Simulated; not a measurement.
# Be_Al (+1) in a 80-atom cell of Al2O3 (R-3c), part 2 of 2

How does the lattice of Al2O3 (R-3c) respond to Be_Al at charge +1, and which states lie at the filling edge? The model is a cell of 80 host atoms with 1 Al taken out and 1 Be put in.

Plane-wave PAW DFT, PBEsol; relaxation and single points of a defect supercell at fixed charge in a uniform background.

So far: The starting structure; Relaxing the atoms, PBEsol.

## 3. Single point on the relaxed structure

Level of this step: plane-wave PAW DFT, PBEsol; single point of a charged defect supercell on the structure relaxed with PBEsol; PAW set soft_1.

Defect states can disperse in a cell of this size, so the energy is taken again at a 2×2×2 shifted mesh, on the relaxed structure. This run also reports how far each state near the gap is spread.

The sampling is now a 2×2×2 shifted mesh.

Input file qp1.point/input.yaml:

```yaml
crystal:
  checkpoint: "../qp1.relax_smeared.run"
  host: checkpoint
total_charge: 1
basis:
  ecutwfc: 420
  xc_grid: 2
hamiltonian:
  xc: pbesol
  pseudopotentials: { kind: paw, paw: { folder: soft_1 }, xc_functional: pbe }
kpoints:
  mp_grid: { grid: [2, 2, 2], shift: [0.5, 0.5, 0.5] }
scf:
  occupations: { method: fermi_dirac, width: 0.01 }
  max_iter: 100
output:
  forces: true
  eigenvalues: true
  charged_corrections:
    epsilon: [3.29, 3.29, 3.26]
    static_epsilon: [9.66, 9.66, 11.75]
    defect_position: [0.426023, 0.426023, 0.426023]
  eigenstates: { localisation: true }
  populations: true
  band_densities: [{ bands: [v1, v1] }, { bands: [c1, c1] }]
  write_density: true
  write_potential: true
  volumetric_format: npy
  elf: true
checkpoint:
  read: "../qp1.relax_smeared.run"
  write: "../qp1.point.run"
  compress: false
  write_wavefunctions: false
  write_every: 100000
```

Run with:

```console
$ dft run input.yaml --threads 4 --pin off --max-ram 7536MiB --backend cpu --events-out ev --progress --plain --runs-dir out
```

Numbers of over 12 decimals in the logs are rounded to 6 here.

The log of the run:

```text
[...]
crystal.checkpoint: the structure is that of <dir>, a `relax` run, at its step 8: its result, under pbesol at a charge of 1 e; 80 atoms read, 0 with a starting moment; crystal.structure_sha256 for this input is
[...]
Crystal: 80 atoms, lattice volume = 684.717 Å³
Basis set: ecut = 420 eV, 13355 PW (Γ), exchange–correlation on 144×144×144 points (8 copies of the dense FFT grid, shifted against one another)
Bands: 271, of which v1, the nominal top of the filled ones, is band 191 counted from 1 (190 counted from 0)
Symmetry: 1 space group operations
[...]
k-points: 4 of 8 (time reversal used)
[...]
Stability of the state it starts from, as read at its close in the unpolarized treatment: not read negative (Ritz values of 1 − χ₀K, real part plus size of imaginary part, from 1.2 to 1.3, by its mixing steps under no symmetry)
[...]
iter 1 solved again at ethr=2.24e-5 eV; its pass at ethr=3.10e-3 eV (dr2=8.55e-2 eV) is discarded
[...]
SCF iter  12: F=-43400.137523 eV  HF=-43400.137523 eV  |F-HF|=1.65e-8  |Δ(HF+E_count)|=   2.07e-8  Δρ=8.11e-7  dr2=1.87e-8  ethr=2.62e-11  ⟨swp⟩=18.5  Hψ=8651  notcnv=0
SCF 1 converged in 12 iterations: F = -43400.137523 eV  dr2 = 1.87e-8
[...]
SCF converged after 12 iterations
Free energy (F): -43400.137523 eV
[...]
Internal energy: -43400.114032 eV  (E = F + TS)
E sigma→0 (E₀):  -43400.125777 eV
Entropy (-TS):   -0.023491 eV (-0.294 meV/atom)
Fermi energy:    7.364650 eV
[...]
--- Forces (eV/Å), atoms counted from 1 ---
  atom   1  Al     0.00058686     0.00178489     0.06113246
  atom   2  Be    -0.00001504    -0.00030530    -0.01172790
  [... 15 atoms left out ...]
  atom  18  O     -0.00275158    -0.05527573    -0.01401997
  [... 1 atom left out ...]
  atom  20  O      0.04072113     0.00987827    -0.00034822
  [... 4 atoms left out ...]
  atom  25  O     -0.04441978     0.02936072    -0.01294342
  atom  26  O     -0.01269672    -0.03974109     0.00024846
  [... 6 atoms left out ...]
  atom  33  Al    -0.01875676    -0.02316338    -0.08858339
  [... 13 atoms left out ...]
  atom  47  O      0.04922478     0.02330162    -0.01394631
  [... 1 atom left out ...]
  atom  49  O     -0.02927147     0.02997536    -0.00012895
  [... 3 atoms left out ...]
  atom  53  Al     0.02895309    -0.00402761    -0.08914993
  [... 27 atoms left out ...]
  max |Σ_I F_I| component: 1.71e-5 eV/Å
[...]
F Makov-Payne    = n/a  (the rows are of the electrons' constant alone; dft place-levels tells what screens the charge)
[...]
--- Band table (eV) ---
[...]
[... further k-points left out ...]
--- Löwdin populations: 80 sites ---
  site symbol       q [e]
     0     Al      1.7560
     1     Be      0.3653
  [... 15 atoms left out ...]
    17      O      6.6910
  [... 1 atom left out ...]
    19      O      6.8866
  [... 4 atoms left out ...]
    24      O      6.6907
    25      O      6.8866
  [... 6 atoms left out ...]
    32     Al      1.7518
  [... 13 atoms left out ...]
    46      O      6.6908
  [... 1 atom left out ...]
    48      O      6.8866
  [... 3 atoms left out ...]
    52     Al      1.7518
  [... 27 atoms left out ...]
  spilling = 0.008087 (of n_electrons = 382.000000)
--- Band densities, each state counted as filled ---
  window                                       electrons  max residual (eV)  cut levels
  bands: [v1, v1]                               2.000000             3.5e-9           0
  bands: [c1, c1]                               2.000000             6.6e-8           0
```

It took 83 s on 4 threads of Arm Neoverse V1, shared host; peak memory 3.5 GiB; 5.2 min of CPU time.

Under PBEsol at a 2×2×2 shifted mesh the largest force component on this structure is 0.10 eV/Å, so it isn't at rest in these settings.

States next to the filling edge at the first k-point, on the run's own zero (eigenstates.tsv). The participation number counts the atoms that a state is spread over, of 80; bands count from 0.

```tsv
spin	band	energy (eV)	occupation	participation	largest share on	share
both	185	7.100	2.00	31.4	O17	0.08
both	186	7.109	2.00	44.9	O6	0.04
both	187	7.202	2.00	37.7	O37	0.05
both	188	7.210	2.00	39.7	O25	0.05
both	189	7.256	2.00	14.2	O18	0.14
both	190	7.372	0.65	19.9	O47	0.11
both	191	7.397	0.08	16.9	O25	0.13
both	192	13.742	0.00	79.4	O76	0.01
both	193	15.215	0.00	78.6	Be2	0.02
both	194	15.735	0.00	6.2	Be2	0.39
both	195	16.281	0.00	66.9	Al73	0.02
```

Valence electrons by atom (Löwdin), nearest atoms first, with the excess over far atoms of the same element, which can also hold differences between inequivalent host sites (the log counts sites from 0):

```tsv
atom	distance from the centre (Å)	electrons	excess
Be2	0.68	0.365	-
O20	1.81	6.887	0.131
O49	1.81	6.887	0.131
O26	1.81	6.887	0.131
O18	2.11	6.691	-0.064
O47	2.11	6.691	-0.065
O25	2.11	6.691	-0.065
Al1	2.59	1.756	0.018
```

Valence density in the ac plane at fractional y = 0.426, through the centre, with atoms of Be and O and Al within 0.45 Å of it. It is the smooth field of the valence electrons, not physical close to the nuclei.

Ten even steps from '_' (0.0 e/Å³) to '@' (4.4 e/Å³), each cell a mean:
```
__________________________________________________________
____________......________________________....____________
______________......______________________......__________
________________..________________________________________
__________________________....________________________....
::..____________________..----::______________________::--
%%==..______........____..--%%##::________..::..______::++
****--______..==**==..____..==##==..______--**++::______::
..::::..______--%%%%--..____..::::..______::**@@++..______
______________..--**==..____________________::====::______
__________________..::..______________________......______
__________________________________________________________
__________________________________________________________
____________....__________________________....____________
____________......________________________......__________
________________..________________________________________
______________________________________________________....
::..____________________......________________________::--
%%==..______..::..______..--**==..________::::..______::++
****::______::++**--..____::**##==..____..--****::______::
..::::______..==@@##::______..----..______::##@@++..______
______________..--++--..________..__________::++==::______
__________________......______________________......______
__________________________________________________________
```
Columns run along a (10.3 Å), rows up along c (10.3 Å). Atoms in or near the plane, at fractional coordinates: Be at (0.45, 0.45), O at (0.03, 0.22), O at (0.28, 0.12), Al at (0.42, 0.93), O at (0.03, 0.72), O at (0.29, 0.62), Al at (0.93, 0.43), O at (0.53, 0.21), O at (0.78, 0.13), Al at (0.93, 0.93), O at (0.53, 0.72), O at (0.78, 0.62).

ELF in the ac plane at fractional y = 0.426, through the centre, with atoms of Be and O and Al within 0.45 Å of it. It is the smooth field of the valence electrons, not physical close to the nuclei.

Values, 13 rows by 16 columns, each cell a mean:
```
0.26 0.16 0.16 0.54 0.44 0.17 0.04 0.06 0.24 0.15 0.15 0.54 0.46 0.18 0.04 0.06
0.11 0.18 0.11 0.42 0.73 0.42 0.10 0.07 0.11 0.17 0.11 0.41 0.73 0.42 0.11 0.07
0.42 0.09 0.05 0.15 0.28 0.21 0.29 0.65 0.43 0.09 0.06 0.17 0.27 0.20 0.29 0.64
0.77 0.50 0.12 0.56 0.73 0.39 0.34 0.77 0.76 0.49 0.15 0.63 0.74 0.39 0.34 0.77
0.76 0.77 0.27 0.51 0.78 0.76 0.35 0.38 0.76 0.76 0.25 0.53 0.77 0.77 0.33 0.39
0.14 0.25 0.14 0.12 0.49 0.77 0.68 0.14 0.14 0.25 0.13 0.12 0.47 0.77 0.61 0.09
0.16 0.07 0.18 0.35 0.15 0.20 0.24 0.04 0.26 0.12 0.14 0.34 0.21 0.19 0.20 0.10
0.20 0.20 0.15 0.63 0.65 0.20 0.04 0.02 0.21 0.32 0.14 0.54 0.66 0.34 0.06 0.03
0.16 0.09 0.07 0.24 0.59 0.32 0.11 0.15 0.09 0.10 0.09 0.19 0.53 0.34 0.19 0.33
0.68 0.22 0.09 0.39 0.39 0.15 0.40 0.71 0.56 0.16 0.10 0.40 0.42 0.16 0.40 0.76
0.79 0.68 0.20 0.69 0.81 0.64 0.27 0.72 0.80 0.67 0.21 0.69 0.80 0.66 0.25 0.68
0.48 0.59 0.22 0.33 0.73 0.79 0.46 0.18 0.57 0.64 0.23 0.32 0.72 0.79 0.49 0.14
0.06 0.06 0.10 0.14 0.21 0.53 0.51 0.11 0.07 0.08 0.10 0.14 0.20 0.51 0.50 0.11
```
Columns run along a (10.3 Å), rows up along c (10.3 Å). Atoms in or near the plane, at fractional coordinates: Be at (0.45, 0.45), O at (0.03, 0.22), O at (0.28, 0.12), Al at (0.42, 0.93), O at (0.03, 0.72), O at (0.29, 0.62), Al at (0.93, 0.43), O at (0.53, 0.21), O at (0.78, 0.13), Al at (0.93, 0.93), O at (0.53, 0.72), O at (0.78, 0.62).

Electrostatic potential energy in the ac plane at fractional y = 0.426, through the centre, with atoms of Be and O and Al within 0.45 Å of it. With pseudopotentials it is smooth inside the atoms' cores, unlike the true potential.

Ten even steps from '_' (-24 eV) to '@' (13 eV), each cell a mean:
```
%%@@@@@@@@@@@@@@%%**++%%##++**@@@@@@@@@@@@@@@@##==**%%**++
++%%@@@@@@@@%%%%%%##++%%@@%%++##@@@@@@@@@@%%%%%%****@@@@**
==##@@@@@@%%%%##%%%%**++##%%++++%%@@@@@@%%%%##%%##++**%%##
==##%%@@@@%%##****##%%##++++==++%%@@@@@@##****##%%%%**++++
##%%%%@@@@%%##++++++##%%%%######%%@@@@@@%%**==++**%%%%####
++%%@@@@@@@@%%**++++**%%%%++--##%%@@@@@@@@##++++++##%%##==
__--%%@@@@@@%%##****##%%%%==____++@@@@@@@@##******##%%##..
..__++%%@@@@%%--..--##%%@@%%::__::##%%@@@@++__..**%%@@@@**
##++**%%%%@@@@++____==%%@@@@@@**++##%%%%@@##..__..%%@@@@@@
@@@@@@%%%%%%@@%%++..::##@@@@@@@@@@%%%%%%@@@@##--::##@@@@@@
@@@@@@@@@@%%@@@@@@%%######%%@@@@@@@@@@@@@@@@%%%%**##%%@@@@
@@@@@@@@@@@@@@@@@@@@%%++::::**%%@@@@@@@@@@@@%%##++==++**%%
%%@@@@@@@@@@@@@@@@@@%%**..__..**%%@@@@@@@@@@%%##==**%%**++
++%%@@@@@@@@%%%%@@@@@@%%++..__--##@@@@@@@@%%%%%%****@@@@**
==##@@@@@@%%%%##%%@@@@@@%%**++**##@@@@@@%%%%##%%##++**%%##
==##%%@@@@%%##****##@@@@@@@@%%%%%%@@@@%%%%****##%%%%**++++
##%%@@@@@@@@##++==++##@@@@@@@@@@@@@@@@@@%%**++++##%%%%####
++%%@@@@@@@@%%##++++**%%%%####@@@@@@@@@@@@##**++++##%%##--
__--%%@@@@@@%%##****##%%%%==__--##@@@@@@@@##****##%%%%##..
____++%%@@@@##::..==%%@@@@##..__--%%%%@@@@==__..**%%@@@@++
##++##%%%%@@%%--____++@@@@@@##====##%%%%@@**..__..%%@@@@@@
@@@@@@%%%%%%@@%%==..==%%@@@@@@@@%%%%%%%%%%@@**::::##@@@@@@
@@@@@@@@@@%%@@@@%%##**##%%@@@@@@@@@@@@@@@@@@%%%%**##%%@@@@
@@@@@@@@@@@@@@@@%%**==++++##@@@@@@@@@@@@@@@@%%##++==++**%%
```
Columns run along a (10.3 Å; values clipped at the 3rd and 97th percentile), rows up along c (10.3 Å). Atoms in or near the plane, at fractional coordinates: Be at (0.45, 0.45), O at (0.03, 0.22), O at (0.28, 0.12), Al at (0.42, 0.93), O at (0.03, 0.72), O at (0.29, 0.62), Al at (0.93, 0.43), O at (0.53, 0.21), O at (0.78, 0.13), Al at (0.93, 0.93), O at (0.53, 0.72), O at (0.78, 0.62).

From the caveats of place-levels on the PBEsol run of this state at a 2×2×2 shifted mesh, each cut to its opening words:

- charge +1: it parts from the run at its places by a charge that spreads by about 1.9 Å along one vector (1.4 Å or more is wide), by the spins about the atoms, where the [...]
- charge +1: its displacements don't fall off away from the defect: farther atoms stand 0.015 Å off the host's places

## 4. What came out

```json
{"charge": "+1", "total moment": "none, the run has no spin polarisation", "energy over the lowest state of this charge, uncorrected": "0.18 eV", "energy gained in the first finished relaxation of this state as set up": "2.43 eV, from the randomly displaced start", "largest displacement from the ideal sites": "0.68 Å", "neighbours of Be2": "O 1.60, O 1.60, O 1.60, O 2.62, O 2.62, O 2.62 Å", "move of Be2 off its site": "0.68 Å", "states at the filling edge": "filled in part"}
```

What this shows: At charge +1 the cell relaxes by 2.43 eV from its start (a figure that depends in part on that start) in its first finished relaxation; after the last one (PBEsol) atoms stand up to 0.68 Å from the ideal sites. place-levels (PBEsol) holds charge +1 at 2 μB (lowest) and 0 μB (0.15 eV over the lowest), and puts (+1/0) at 0.00 eV (with band filling) above the valence top, with a gap of 6.04 eV. Another run of this charge, with another spin or start, lies 0.18 eV lower under PBEsol at a 2×2×2 shifted mesh, a margin that sampling or further relaxation can turn. The energy fell by 2.428 eV from the randomly displaced start; against the sites as typed, Be2 ends farthest off, by 0.68 Å. Be2 ends 0.68 Å from where it was put, so the defect's name tells the start alone. Under PBEsol at a 2×2×2 shifted mesh, some levels at the filling edge are filled in part, under a smearing of 0.01 eV. Fixed occupations did not converge here, and a width of 0.01 eV did. What this leaves open: PBEsol makes the gap too small and tends to spread out bound carriers; force components of up to 0.10 eV/Å remain in a run at the final settings.

[Logs are printed without paths, hosts, clocks, repeated set-up lines and the standing remarks that a program may print on its own settings, such as how far it seeks lower states.]

[Hosts, paths, dates, database ids (printed as entryN), source tags and the programs' standing remarks are cut or masked in the printed files.]

[A defect's name tells the site on which it was built; relaxed atoms can leave that site.]

[For some hosts the program warned that the k-mesh of the response run may be too coarse for force constants and the static dielectric constant; such warnings are not shown here.]
